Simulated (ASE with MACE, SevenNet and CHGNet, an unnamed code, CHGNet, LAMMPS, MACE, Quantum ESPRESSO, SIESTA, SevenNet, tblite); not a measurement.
**Running Li+ BF4- in dimethyl sulfoxide at 330 K (96 atoms) with machine-learned potentials**

Aim: run Li+ BF4- in dimethyl sulfoxide at 330 K (96 atoms) in machine-learned potentials and see how near its forces come to a plane-wave reference.

Calculated with ASE with MACE, SevenNet and CHGNet; the method is named at each step.

### 1. The structure

The cell holds 96 atoms: 18 C, 9 S, 9 O, 54 H, 1 B, 4 F and 1 Li. Its edges and angles: a = 10.470 Å, b = 10.470 Å, c = 10.470 Å, α = 90.0°, β = 90.0°, γ = 90.0°. 9 dimethyl sulfoxide, 1 Li+, 1 BF4- placed at random, at 1.15 g/cm³; overlaps pushed apart, then 10 ps at 550 K with stiff harmonic cages for PF6 and BF4 with UFF radii; Joung-Cheatham ions (J. Phys. Chem. B 112, 9020 (2008)); MMFF94 bonds, angles, torsions, charges and radii (Halgren, J. Comput. Chem. 17, 490 (1996)) in harmonic and 12-6 forms; charges of ions scaled by 0.8. Snapshot after 30 ps at 330 K and fixed volume.

The yardstick, on the same geometry:

* method: Kohn-Sham DFT, PBE, PAW, plane waves (unnamed code); cutoff 420 eV, Γ point, fermi-dirac smearing of 0.05 eV; PAW set soft_2
* r.m.s. force component: 0.7783 eV/Å
* longest force: 3.267 eV/Å
* pressure: 2.537 GPa
* gap (highest filled to lowest empty level): 3.767 eV
* SCF cycles: 10
* time: 19 s on 4 threads of Arm Neoverse N1, shared host
* CPU time: 69 s

### 2. MACE MP-0b3 medium potential

Method: machine-learned interatomic potential MACE MP-0b3 medium, trained on PBE(+U) plane-wave data.

run.py

```python
import numpy as np
from ase.io import read
import mlip  # loads the published weights by name

atoms = read("structure.xyz")
atoms.calc = mlip.calc("mace-mp-0b3-medium")
energy = atoms.get_potential_energy()
forces = atoms.get_forces()
print(f"energy {energy:.6f} eV")
print("forces (eV/A)")
for i, (a, f) in enumerate(zip(atoms, forces)):
    print(f"{i:4d} {a.symbol:2s} {f[0]:10.5f} {f[1]:10.5f} {f[2]:10.5f}")
stress = -atoms.get_stress(voigt=False) * 160.21766
print("stress (GPa, compression positive)")
for row in stress:
    print(" ".join(f"{x:10.4f}" for x in row))
```

structure.xyz

```xyz
96
Lattice="10.46989 0.00000 0.00000 0.00000 10.46989 0.00000 0.00000 0.00000 10.46989" Properties=species:S:1:pos:R:3 pbc="T T T"
C 0.68682 2.61077 7.73830
S 9.60141 1.66513 8.13134
C 9.90022 2.05116 9.98597
O 8.54636 2.64941 7.61507
H 0.96983 2.34306 6.79810
H 0.48706 3.66352 7.77431
H 1.53279 2.46199 8.29854
H 0.01466 2.95973 10.03633
H 0.04921 1.30675 0.02031
H 8.94547 2.18025 0.05957
C 4.87886 7.04487 1.69193
S 5.56307 7.74667 3.18347
C 4.32982 7.07471 4.32511
O 6.95913 7.23009 3.42386
H 3.86527 7.49937 1.67256
H 5.38299 7.43519 0.75561
H 4.93770 5.96648 1.72450
H 3.26085 7.41917 4.16126
H 4.63439 7.38902 5.32038
H 4.35903 6.00218 4.15676
C 9.25475 6.73130 6.73298
S 7.61255 6.05306 6.28392
C 8.23750 4.74590 5.26991
O 6.84678 5.45199 7.51403
H 9.19246 7.57999 7.41446
H 9.81039 5.90104 7.18454
H 9.65230 7.07859 5.80294
H 7.34693 4.43107 4.80505
H 8.66781 3.96097 5.89434
H 8.89239 5.05047 4.51022
C 1.69591 6.41385 9.25350
S 2.36337 6.73853 7.54104
C 3.96118 6.02040 8.03491
O 1.61027 5.91800 6.53876
H 0.60244 6.39951 9.23601
H 2.01807 5.42236 9.54404
H 1.92636 7.16277 9.95969
H 3.87637 4.96629 8.32231
H 4.40646 6.52410 8.86391
H 4.61303 6.18394 7.18695
C 2.74688 3.64049 4.30407
S 3.06831 4.08765 2.61297
C 2.30222 2.68291 1.77883
O 2.36442 5.36530 2.33353
H 1.69047 3.88182 4.52571
H 2.87388 2.59287 4.49043
H 3.38219 4.24575 4.97613
H 2.78279 2.44221 0.84754
H 1.24278 2.92581 1.59886
H 2.50722 1.85160 2.43750
C 1.12185 10.22887 4.88023
S 0.08931 0.69855 3.73681
C 9.06745 10.21432 4.03112
O 10.40330 2.06016 4.26208
H 0.72441 10.33472 5.87738
H 1.11756 9.24355 4.38060
[... 36 atom lines left out ...]
F 2.29039 10.00367 0.46769
F 3.28639 1.10656 9.33495
F 3.92569 9.34794 9.32511
Li 7.61486 4.02128 8.76989
```

Launch:

```console
$ OMP_NUM_THREADS=1 python run.py > output.txt
```

Output:

```text
energy -484.881916 eV
forces (eV/A)
   0 C    -2.29355    0.40143    0.45092
   1 S     1.37050    1.28863    1.47584
   2 C    -0.59485   -0.55174   -0.11251
   3 O    -0.10185   -0.27815    0.22952
   4 H     0.52509   -0.70460   -3.06771
   5 H    -0.57566    0.73096   -0.06135
   6 H     1.89522   -1.15496    2.13057
   7 H    -0.06323    0.57727   -0.24168
   8 H    -0.02180   -0.60730   -0.33100
   9 H     0.20012   -0.09353   -0.42586
  10 C     0.19165    1.14675   -1.15669
  11 S    -0.04162    1.62533   -0.22819
  12 C    -0.56812    0.03724   -0.22868
  13 O    -0.28889   -0.50633    0.07766
  14 H     0.11495   -0.67518   -0.10579
  15 H    -0.10851   -0.21387    1.06147
  16 H    -0.41560   -0.41782   -0.05820
  17 H     1.16982   -0.06611   -0.22774
  18 H     0.15114   -0.08814    0.26187
  19 H    -0.03423   -0.42204    0.38749
  20 C    -1.03582   -0.58252    0.94160
  21 S    -0.43335    1.01968    1.05802
  22 C    -0.28338   -0.66616    1.47512
  23 O     1.32302    0.09061   -0.98409
[...]
88 H     0.36076   -0.64320   -0.13955
  89 H    -0.19107    0.22245   -0.50577
  90 B    -0.71282    1.15515   -0.45823
  91 F    -1.63453   -0.53578   -0.60562
  92 F     0.79611    0.28584   -0.77719
  93 F     0.30768   -0.07852    1.13821
  94 F     1.31431   -0.74201    0.69972
  95 Li    0.00688    0.20561   -1.15676
stress (GPa, compression positive)
    2.0655     0.3111    -0.0912
    0.3111     2.5882     0.2929
   -0.0912     0.2929     1.3611
```

Banners, paths, timers and routine set-up lines are dropped from the logs unmarked, and long logs keep their key lines alone; longer cuts are marked.

Numbers from this run, and their distance from the reference:

| Quantity | Value |
| --- | --- |
| r.m.s. force component | 0.7453 eV/Å |
| r.m.s. difference of force components | 137.5 meV/Å |
| longest difference of force vectors | 713.6 meV/Å |
| force difference over r.m.s. force | 17.67 % |
| slope of forces against the reference's | 0.9428 |
| correlation of force components | 0.9846 |
| pressure | 2.005 GPa |
| pressure difference | -0.5325 GPa |

Length of the force difference by element (eV/Å):

| element | atoms | mean | most |
| --- | --- | --- | --- |
| B | 1 | 0.34 | 0.34 |
| C | 18 | 0.20 | 0.42 |
| F | 4 | 0.18 | 0.22 |
| H | 54 | 0.076 | 0.16 |
| Li | 1 | 0.22 | 0.22 |
| O | 9 | 0.32 | 0.59 |
| S | 9 | 0.54 | 0.71 |

The surroundings of H5, which bears the longest force, nearest first, numbered as they follow in the input and with coordinates relative to it.

| atom | x | y | z | distance (Å) | bonds | Fx | Fy | Fz (eV/Å) |
| --- | --- | --- | --- | --- | --- | --- | --- | --- |
| H5 | 0.00 | 0.00 | 0.00 | 0.00 | 1 | 0.53 | -0.70 | -3.07 |
| C1 | -0.28 | 0.27 | 0.94 | 1.02 | 4 | -2.29 | 0.40 | 0.45 |
| H7 | 0.56 | 0.12 | 1.50 | 1.61 | 1 | 1.90 | -1.15 | 2.13 |
| H6 | -0.48 | 1.32 | 0.98 | 1.71 | 1 | -0.58 | 0.73 | -0.06 |
| S2 | -1.84 | -0.68 | 1.33 | 2.37 | 3 | 1.37 | 1.29 | 1.48 |
| H55 | -0.25 | -2.48 | -0.92 | 2.66 | 1 | -0.14 | -0.42 | 0.55 |
| O54 | -1.04 | -0.28 | -2.54 | 2.75 | 1 | -0.30 | 1.75 | 0.76 |
| H45 | 0.72 | 1.54 | -2.27 | 2.84 | 1 | 0.18 | 0.03 | -0.03 |
| H46 | 1.90 | 0.25 | -2.31 | 3.00 | 1 | 0.48 | -0.80 | 0.03 |
| O4 | -2.89 | 0.31 | 0.82 | 3.02 | 2 | -0.10 | -0.28 | 0.23 |

Atoms are counted from 1 here, from 0 in the log.

Forces lie 18 % from the reference's.

### 3. SevenNet l3i5 potential

Method: machine-learned interatomic potential SevenNet l3i5, trained on PBE(+U) plane-wave data.

Edit run.py of step 2 so:

```diff
@@ -5,3 +5,3 @@
 atoms = read("structure.xyz")
-atoms.calc = mlip.calc("mace-mp-0b3-medium")
+atoms.calc = mlip.calc("7net-l3i5")
 energy = atoms.get_potential_energy()
```

structure.xyz is that of step 2.

Output:

```text
energy -484.536560 eV
forces (eV/A)
   0 C    -2.17732    0.41520    0.45395
   1 S     1.30219    1.32116    1.38455
   2 C    -0.53788   -0.32832   -0.09825
   3 O    -0.04182   -0.36059    0.32970
   4 H     0.51681   -0.69537   -3.12190
   5 H    -0.56735    0.76385   -0.06953
   6 H     1.79946   -1.17307    2.10577
   7 H    -0.08202    0.53978   -0.18266
   8 H    -0.04987   -0.65069   -0.35623
   9 H     0.19696   -0.16929   -0.41720
  10 C     0.11017    1.15808   -0.98109
  11 S    -0.03419    1.84698   -0.37446
  12 C    -0.63349    0.01687   -0.19753
  13 O    -0.05600   -0.64572    0.12841
  14 H     0.08391   -0.64868   -0.15783
  15 H    -0.13337   -0.23683    1.00392
  16 H    -0.30808   -0.47263   -0.06025
  17 H     1.08658   -0.07405   -0.20924
  18 H     0.13732   -0.13737    0.23989
  19 H    -0.01838   -0.39366    0.36347
  20 C    -0.91368   -0.79269    1.00725
  21 S    -0.72059    1.18993    1.03293
  22 C    -0.22214   -0.73134    1.47653
  23 O     1.36817    0.09130   -0.95033
[...]
88 H     0.37677   -0.59913   -0.18245
  89 H    -0.11851    0.18135   -0.55130
  90 B    -0.86451    1.09512   -0.63559
  91 F    -1.67357   -0.57543   -0.57611
  92 F     0.83799    0.28822   -0.74494
  93 F     0.34524   -0.01591    1.21924
  94 F     1.33468   -0.78798    0.76414
  95 Li    0.07903    0.23917   -1.05024
stress (GPa, compression positive)
    2.1400     0.3575    -0.0436
    0.3575     2.5677     0.2674
   -0.0436     0.2674     1.4977
```

Compared with the plane-wave run:

| Item | Value |
| --- | --- |
| r.m.s. force component | 0.7523 eV/Å |
| r.m.s. difference of force components | 103.5 meV/Å |
| longest difference of force vectors | 650.7 meV/Å |
| force difference over r.m.s. force | 13.3 % |
| slope of forces against the reference's | 0.9583 |
| correlation of force components | 0.9914 |
| pressure | 2.068 GPa |
| pressure difference | -0.4689 GPa |

Against the first run (18 %), the force difference from the reference is 13 %.

### 4. CHGNet r2SCAN potential

Method: machine-learned interatomic potential CHGNet r2SCAN, trained on r2SCAN plane-wave data.

Edit run.py of step 3 so:

```diff
@@ -5,3 +5,3 @@
 atoms = read("structure.xyz")
-atoms.calc = mlip.calc("7net-l3i5")
+atoms.calc = mlip.calc("chgnet-r2scan")
 energy = atoms.get_potential_energy()
```

structure.xyz is that of step 3.

Output:

```text
CHGNet vr2scan initialized with 412,525 parameters
CHGNet will run on cpu
energy -557.336670 eV
forces (eV/A)
   0 C    -2.25311    0.51200    0.68634
   1 S     0.63925    1.14846    0.96458
   2 C    -0.54556   -0.15086   -0.21954
   3 O     0.37482   -0.55570    0.30883
   4 H     0.41272   -0.73645   -2.69541
   5 H    -0.36871    0.69991   -0.04887
   6 H     1.51922   -0.98705    1.92034
   7 H    -0.05271    0.30604   -0.14426
   8 H    -0.06276   -0.32368   -0.35424
   9 H     0.45464   -0.08742   -0.49324
  10 C    -0.07110    1.24489   -1.18185
  11 S     0.29709    0.18081    0.01420
  12 C    -0.89715    0.25713   -0.07164
  13 O    -0.54760    0.04469   -0.04336
  14 H     0.39525   -0.59976   -0.02969
  15 H    -0.29377   -0.35024    1.02828
  16 H    -0.19734   -0.21781    0.02908
  17 H     1.21859   -0.13422   -0.13530
  18 H     0.06216   -0.11860    0.05220
  19 H     0.04257   -0.10463    0.20143
  20 C    -0.57959   -0.56778    0.70746
  21 S    -0.59980    0.14000    1.55530
  22 C    -0.12051   -0.53059    1.27299
  23 O     1.09508    0.55901   -1.32560
[...]
88 H     0.26150   -0.81342   -0.07605
  89 H    -0.38636    0.14133   -0.52577
  90 B    -0.47936    0.87972   -0.21969
  91 F    -1.18650   -0.40484   -0.44831
  92 F     0.64529    0.27970   -0.73975
  93 F     0.23750   -0.23538    0.84044
  94 F     0.83595   -0.47285    0.50598
  95 Li    0.01259    0.11359   -0.51300
stress (GPa, compression positive)
    0.1430     0.2610     0.1214
    0.2610     0.8359     0.3018
    0.1214     0.3018     0.4164
```

Compared with the plane-wave run:

| Item | Value |
| --- | --- |
| r.m.s. force component | 0.6001 eV/Å |
| r.m.s. difference of force components | 332 meV/Å |
| longest difference of force vectors | 2138 meV/Å |
| force difference over r.m.s. force | 42.65 % |
| slope of forces against the reference's | 0.7063 |
| correlation of force components | 0.916 |
| pressure | 0.4651 GPa |
| pressure difference | -2.072 GPa |

Against the first run (18 %), the force difference from the reference is 43 %; this potential was trained at another functional than the reference's, which explains only part of so large a difference.

### 5. Side by side

Differences are against the plane-wave reference, forces as r.m.s. over components; share is that over the reference's r.m.s. force, slope the least-squares factor from reference forces to these. Total energies of different programs have different zeros and aren't compared.

| run | Δ force, r.m.s. (meV/Å) | share (%) | slope | Δ pressure (GPa) | cores | CPU time | memory (GiB) |
| --- | --- | --- | --- | --- | --- | --- | --- |
| reference | - | - | - | - | 4 | 69 s | 1.2 |
| MACE MP-0b3 medium potential | 138 | 17.7 | 0.943 | -0.532 | 1 | - | - |
| SevenNet l3i5 potential | 104 | 13.3 | 0.958 | -0.469 | 1 | - | - |
| CHGNet r2SCAN potential | 332 | 42.7 | 0.706 | -2.07 | 1 | - | - |

CPU time is summed over cores on a shared host, where runs went side by side, so it is rough. Memory under MPI is the largest rank's times the ranks.

### 6. Summary of results

* nearest in forces: SevenNet l3i5 potential, 13 %

**Reading.** Machine-learned potentials differ by 13 % (SevenNet l3i5 potential) to 43 % (CHGNet r2SCAN potential); they were trained on other programs' data, some at another functional. Machine-learned potentials mimic data converged in k, so the reference's own k-point error enters their differences. The network of contacts between molecules at the start is that of the classical potential that made the cell, and needn't be the one that DFT or experiment would give. The reference's PBE has no dispersion term, which matters for the binding between molecules or layers. The density was typed from a rule of thumb and may lie off the real one at this temperature. The electronic-structure runs sample only Γ, in a cell whose shortest periodic width is 10 Å.

[Also dropped from logs without a mark: logging warnings of Python, and SIESTA's first energy breakdown and zero terms.]

[Logs are printed without paths, hosts, clocks, repeated set-up lines and the standing remarks that a program may print on its own settings, such as how far it seeks lower states.]

[Hosts, paths, dates, database ids (printed as entryN), source tags and the programs' standing remarks are cut or masked in the printed files.]

[The MMFF94 radii named for the starting cell were scaled by 0.96; in molecules described by MMFF94, hydrogen bound to N, O or S took a small fixed 12-6 site in their place.]

[This study's Quantum ESPRESSO runs used version 7.5.]
